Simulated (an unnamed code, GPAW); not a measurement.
# Polarisability and absorbance of two-dimensional HfBr (model structure)

A sheet has no bulk dielectric constant, so the results for HfBr (model structure) are given per area. The cell was made here by substitution or stacking, whether or not such a phase is known. The cell is first relaxed with the unnamed code.

Program: GPAW 26.7.0. Level of theory: DFT, RPBE, plane-wave PAW (GPAW data sets), scalar-relativistic, RPA, optical limit. Results are calculated unless marked as measured.

This is a report of a sequence of runs, with most program output left out.

## 1. Set-up

The cell holds 4 atoms: 2 Hf and 2 Br. Its edges and angles: a = 3.454 Å, b = 3.454 Å, c = 36.483 Å, α = 90.0°, β = 90.0°, γ = 120.0°. All Zr replaced by Hf in a single layer of ZrBr. Vacuum lies along c. The height across the vacuum is the one that the program set for its solve, not the one typed.

## 2. Relaxation

The structure was built or cut out here, so it is relaxed before any spectrum is computed.

This step: DFT, RPBE, plane-wave PAW, default files, scalar-relativistic, relaxation (unnamed code).

File input.yaml:

```yaml
crystal:
  lattice:
    - [3.4543871521, 2.9e-09, 0.0]
    - [-1.7271935785, 2.9915870268, 0.0]
    - [0.0, 0.0, 22.34130055]
  atoms:
    - { symbol: Hf, position: [0.0, 0.0, 0.55520949] }
    - { symbol: Hf, position: [0.3333333333, 0.6666666667, 0.44479051] }
    - { symbol: Br, position: [0.0, 0.0, 0.35808121] }
    - { symbol: Br, position: [0.3333333333, 0.6666666667, 0.64191879] }
  periodic: [true, true, false]
kpoints:
  mp_grid: { grid: [8, 8, 1] }
scf:
  occupations: { method: fermi_dirac, width: 0.05 }
hamiltonian:
  xc: rpbe
output:
  forces: true
  stress: true
relax:
  f_tol: 0.02
  max_steps: 50
  cell: {}
```

Launch:

```sh
$ dft run input.yaml --threads 1 --pin off --max-ram 4096MiB --backend cpu --events-out ev --progress --plain --runs-dir out
```

The job ended after 41 s (1 thread of Arm Neoverse V2, shared host; peak memory 0.56 GiB).

With the open boundary the program solves in a cell lengthened to 36.5 Å along the normal; volumes below are of that cell.

Relaxation path:

| step | energy less that of the first step (eV) | largest force component (eV/Å) | volume (Å³) |
| --- | --- | --- | --- |
| 1 | 0.0000 | 0.6386 | 377.01 |
| 2 | 0.4549 | 3.4707 | 372.77 |
| 3 | -0.0197 | 0.0916 | 374.50 |
| 4 | -0.0233 | 0.0183 | 375.91 |
| 5* | -0.0232 | 0.0182 | 375.91 |

Relaxation steps marked * repeat the geometry before them on a plane-wave basis chosen anew for their cell, so energy and pressure can jump there. Relaxation step 2 was tried and not accepted.

The run keeps the 12 symmetry operations that it works with, so distortions that break them were not tested.

| cell as run | before | after | change |
| --- | --- | --- | --- |
| a (Å) | 3.454 | 3.449 | -0.1 % |
| b (Å) | 3.454 | 3.449 | -0.1 % |

The atoms that moved most (Å, along periodic axes as changes of fractional coordinates times the final cell, across vacuum about the mean position):

| atom | dx | dy | dz | length |
| --- | --- | --- | --- | --- |
| Hf2 | 0.000 | 0.000 | 0.030 | 0.030 |
| Hf1 | 0.000 | 0.000 | -0.030 | 0.030 |
| Br3 | 0.000 | 0.000 | -0.013 | 0.013 |
| Br4 | 0.000 | 0.000 | 0.013 | 0.013 |

The relaxed structure:

```xyz
4
Lattice="3.4493 0.0000 0.0000 -1.7247 2.9872 0.0000 0.0000 0.0000 36.4826" Properties=species:S:1:pos:R:3
Hf    0.0000    0.0000   12.3741
Hf    0.0000    1.9915    9.9672
Br    0.0000    0.0000    7.9868
Br    0.0000    1.9915   14.3545
```

The relaxation ends with a largest force component of 0.018 eV/Å.

## 3. Ground state

First the ground state: is it a metal or has it a gap?

This step: DFT, RPBE, plane-wave PAW (GPAW data sets), scalar-relativistic, ground state (GPAW 26.7.0).

The cell differs from the one that the last finished run ended in (c 36.483 → 22.341 Å).

File gs.py:

```python
from ase import Atoms
from ase.dft.bandgap import bandgap
from gpaw import GPAW, PW, FermiDirac

atoms = Atoms(['Hf', 'Hf', 'Br', 'Br'],
              cell=[[3.449325697709, 0.000000002864, 0.000000000000],
                    [-1.724662851335, 2.987203678710, 0.000000000000],
                    [0.000000000000, 0.000000000000, 22.341300550000]],
              scaled_positions=[[1.000000000000, 1.000000000000, 0.553867291400],
                                [0.333333333333, 0.666666666667, 0.446132708600],
                                [1.000000000000, 1.000000000000, 0.357491750400],
                                [0.333333333333, 0.666666666667, 0.642508249600]],
              pbc=[True, True, False])
atoms.calc = GPAW(mode=PW(400), xc='RPBE', kpts={'size': (8, 8, 1), 'gamma': True},
                  occupations=FermiDirac(0.05), maxiter=150, txt='gs.txt')
print('energy (eV)', atoms.get_potential_energy())
print('Fermi level (eV)', atoms.calc.get_fermi_level())
print('valence electrons', atoms.calc.get_number_of_electrons())
print('gap (eV)', bandgap(atoms.calc, output=None)[0])
print('direct gap (eV)', bandgap(atoms.calc, direct=True, output=None)[0])
atoms.calc.write('gs.gpw')
```

Launch:

```sh
$ OMP_NUM_THREADS=1 python gs.py
```

This step gave:

```
energy       : -20.30 eV
Fermi energy : 1.016 eV
electrons    : 38
```

There are states at the Fermi level within the smearing, so the occupations stay smeared and the carriers get a Drude term.

## 4. Bands for the response

At the fixed density, many empty bands are solved on the mesh of the response, since the spectrum sums over them.

This step: DFT, RPBE, plane-wave PAW (GPAW data sets), scalar-relativistic, bands at fixed density (GPAW 26.7.0).

File nscf.py:

```python
from ase.dft.bandgap import bandgap
from gpaw import GPAW, FermiDirac

calc = GPAW('gs.gpw').fixed_density(kpts={'size': (30, 30, 1), 'gamma': True}, nbands=67, convergence={'bands': 61},
                                    occupations=FermiDirac(0.05), txt='nscf.txt')
print('gap (eV)', bandgap(calc, output=None)[0])
print('direct gap (eV)', bandgap(calc, direct=True, output=None)[0])
print('top band over the Fermi level (eV)', min(calc.get_eigenvalues(kpt=k)[60] for k in range(len(calc.get_ibz_k_points()))) - calc.get_fermi_level())
calc.write('full.gpw', mode='all')
```

Launch:

```sh
$ OMP_NUM_THREADS=1 python nscf.py
```

## 5. Dielectric function, RPA

Transitions between filled and empty bands, summed over the zone, give the optical response, so mesh, band count and broadening shape it.

The induced potential is part of this response.

This step: DFT, RPBE, plane-wave PAW (GPAW data sets), scalar-relativistic, RPA, optical limit (GPAW 26.7.0).

File df.py:

```python
from gpaw.response.df import DielectricFunction

df = DielectricFunction('full.gpw', frequencies={'type': 'nonlinear', 'domega0': 0.03, 'omega2': 8},
                        ecut=30,
                        eta=0.2,
                        nbands=61,
                        truncation='2D',
                        rate=0.1,
                        txt='df.txt')
for direction in ['x', 'z']:
    df.get_polarizability(xc='RPA', direction=direction, filename=f'df_{direction}.csv')
```

Launch:

```sh
$ OMP_NUM_THREADS=1 python df.py
```

Numbers from this step:

- strongest absorbance peak: 6.952 eV
- peak absorbance: 15.61 %

Some rows of df_x.csv (energy; Re and Im without local fields; Re and Im with them):

```text
0.000000, 523.821449, -0.000000, 523.496188, -0.000000
0.460735, -9.294949, 14.274490, -9.655902, 14.281685
0.943989, 5.141528, 9.002795, 4.745403, 8.905166
1.451455, 3.230529, 7.815283, 2.971817, 7.670474
1.984998, 0.540653, 8.920515, 0.434930, 8.874072
2.546682, -0.125975, 4.284554, -0.514529, 4.410488
3.138794, 1.571831, 2.839382, 1.153643, 2.696474
3.763875, 2.356885, 3.111857, 1.973137, 2.892090
4.424758, 2.813044, 4.741764, 2.615552, 3.865095
5.124608, 0.758291, 3.334476, 0.378449, 3.631833
5.866977, 1.458960, 3.627699, 1.178840, 3.583488
6.655862, 1.129288, 4.207975, 0.636612, 3.999285
7.495775, -0.111128, 3.791678, -0.616232, 3.211230
8.391833, -0.546971, 3.046967, -0.790966, 2.428003
9.349861, -0.709741, 2.574291, -0.647011, 2.119086
10.376517, -1.037517, 2.791332, -0.714476, 2.288184
11.479449, -0.886675, 1.942510, -0.829688, 1.464634
12.667487, -1.425512, 1.913152, -0.842491, 1.566352
13.950874, -1.374843, 1.296854, -0.879317, 1.186924
15.341572, -1.216402, 0.832030, -0.874277, 0.848666
```

The absorbance of the free sheet, E ∥ x has structure finer than the step of the table below, so its rows give means over 0.5 eV, whole bins alone (the curve runs from 0.305 to 16.2 eV). Peaks (eV: height): 1.91: 10.2, 4.79: 13.2, 6.93: 15.6, 10.38: 13.1, 12.59: 11.2.

The absorbance of the free sheet, E ∥ x by photon energy; means over each step:

photon energy (eV), absorbance of the free sheet, E ∥ x (%) and a bar from the least value:
```
      1.0        5.4 #
      1.5        7.1 ######
      2.0        9.5 #############
      2.5        6.9 #####
      3.0        5.2 
      3.5        6.0 ##
      4.0        7.3 ######
      4.5       10.7 #################
      5.0       11.7 ###################
      5.5       10.2 ###############
      6.0       12.3 #####################
      6.5       13.7 ##########################
      7.0       15.2 ##############################
      7.5       13.3 #########################
      8.0       12.6 ######################
      8.5       11.4 ###################
      9.0       11.1 ##################
      9.5       10.9 #################
     10.0       12.3 #####################
     10.5       12.7 #######################
     11.0       11.2 ##################
     11.5        9.9 ##############
     12.0       10.6 ################
     12.5       11.0 ##################
     13.0       10.6 ################
     13.5        9.7 #############
     14.0        9.6 #############
     14.5        9.5 #############
     15.0        8.0 ########
     15.5        7.7 ########
```

The Im polarisability per area has structure finer than the step of the table below, so its rows give means over 0.5 eV, whole bins alone (the curve runs from 0.305 to 16.2 eV). Peaks (eV: height): E ∥ x 1.11: 9.66, 1.88: 9.44, 4.75: 5.02.

The Im polarisability per area by photon energy; means over each step:

| photon energy (eV) | E ∥ x (Å) | E ∥ z (Å) |
| --- | --- | --- |
| 1.0 | 9.00 | 0.00170 |
| 1.5 | 8.02 | 0.00321 |
| 2.0 | 8.31 | 0.00578 |
| 2.5 | 4.72 | 0.00783 |
| 3.0 | 2.90 | 0.0108 |
| 3.5 | 2.87 | 0.0189 |
| 4.0 | 3.09 | 0.0220 |
| 4.5 | 4.19 | 0.0307 |
| 5.0 | 4.19 | 0.0496 |
| 5.5 | 3.25 | 0.0543 |
| 6.0 | 3.67 | 0.0474 |
| 6.5 | 3.85 | 0.0577 |
| 7.0 | 4.04 | 0.0683 |
| 7.5 | 3.25 | 0.0803 |
| 8.0 | 2.86 | 0.0739 |
| 8.5 | 2.38 | 0.0875 |
| 9.0 | 2.19 | 0.127 |
| 9.5 | 2.03 | 0.168 |
| 10.0 | 2.20 | 0.221 |
| 10.5 | 2.19 | 0.242 |
| 11.0 | 1.82 | 0.256 |
| 11.5 | 1.51 | 0.238 |
| 12.0 | 1.56 | 0.246 |
| 12.5 | 1.57 | 0.244 |
| 13.0 | 1.43 | 0.265 |
| 13.5 | 1.25 | 0.299 |
| 14.0 | 1.19 | 0.372 |
| 14.5 | 1.14 | 0.442 |
| 15.0 | 0.909 | 0.529 |
| 15.5 | 0.852 | 0.536 |

Table of Re polarisability per area by photon energy:

| photon energy (eV) | E ∥ x (Å) | E ∥ z (Å) |
| --- | --- | --- |
| 0.5 | -6.98 | 0.587 |
| 1.0 | 4.72 | 0.590 |
| 1.5 | 3.16 | 0.594 |
| 2.0 | 0.282 | 0.598 |
| 2.5 | -0.584 | 0.603 |
| 3.0 | 0.695 | 0.613 |
| 3.5 | 1.68 | 0.618 |
| 4.0 | 2.18 | 0.627 |
| 4.5 | 2.57 | 0.641 |
| 5.0 | 0.335 | 0.638 |
| 5.5 | 0.945 | 0.639 |
| 6.0 | 1.03 | 0.652 |
| 6.5 | 0.715 | 0.664 |
| 7.0 | -0.277 | 0.682 |
| 7.5 | -0.616 | 0.686 |
| 8.0 | -0.897 | 0.701 |
| 8.5 | -0.758 | 0.744 |
| 9.0 | -0.604 | 0.776 |
| 9.5 | -0.615 | 0.787 |
| 10.0 | -0.468 | 0.775 |
| 10.5 | -0.858 | 0.766 |
| 11.0 | -0.965 | 0.725 |
| 11.5 | -0.813 | 0.751 |
| 12.0 | -0.753 | 0.753 |
| 12.5 | -0.782 | 0.792 |
| 13.0 | -0.992 | 0.831 |
| 13.5 | -0.891 | 0.884 |
| 14.0 | -0.878 | 0.926 |
| 14.5 | -0.965 | 0.943 |
| 15.0 | -0.983 | 0.930 |
| 15.5 | -0.866 | 0.913 |
| 16.0 | -0.913 | 0.991 |

## 6. What came out

```json
{
 "strongest absorbance peak": "6.95 eV",
 "peak absorbance": "15.6 %"
}
```

What this shows: At this level (RPBE, RPA) the HfBr sheet is metallic or nearly so and absorbs 8.2 % of green light at normal incidence. In the base run the highest peak of the absorbance, the carriers’ rise at the lowest energies apart, is 15.6 % of normally incident light, at 6.95 eV (E ∥ x, up to 16 eV). The carriers' damping of 0.1 eV is typed, not computed; it shapes the response at the lowest energies. The run has no spin polarisation; magnetic order or correlation, untested here, could change the spectrum. Spin-orbit coupling is left out although heavy atoms are present. The sum runs over mesh points, so small or evenly spaced maxima can still be ripples of the mesh. The curves end at 16 eV, about where the summed bands run out. GPAW gives the polarisability directly, with the Coulomb interaction cut off across the sheet. In this version of GPAW the matrix elements of the optical limit are incomplete, which can lower ε − 1 by up to a tenth where first-row anions or d states rule, and shift it by more in d metals. GPAW's carrier term has the form −ωp²/(ω + i·rate)², which damps like twice the rate and fails at low energy, so the curves leave the lowest energies out.

[Machine, clock and banner lines and Python warnings are left out of the logs.]

[Logs are printed without paths, hosts, clocks, repeated set-up lines and the standing remarks that a program may print on its own settings, such as how far it seeks lower states.]

[Hosts, paths, dates, database ids (printed as entryN), source tags and the programs' standing remarks are cut or masked in the printed files.]
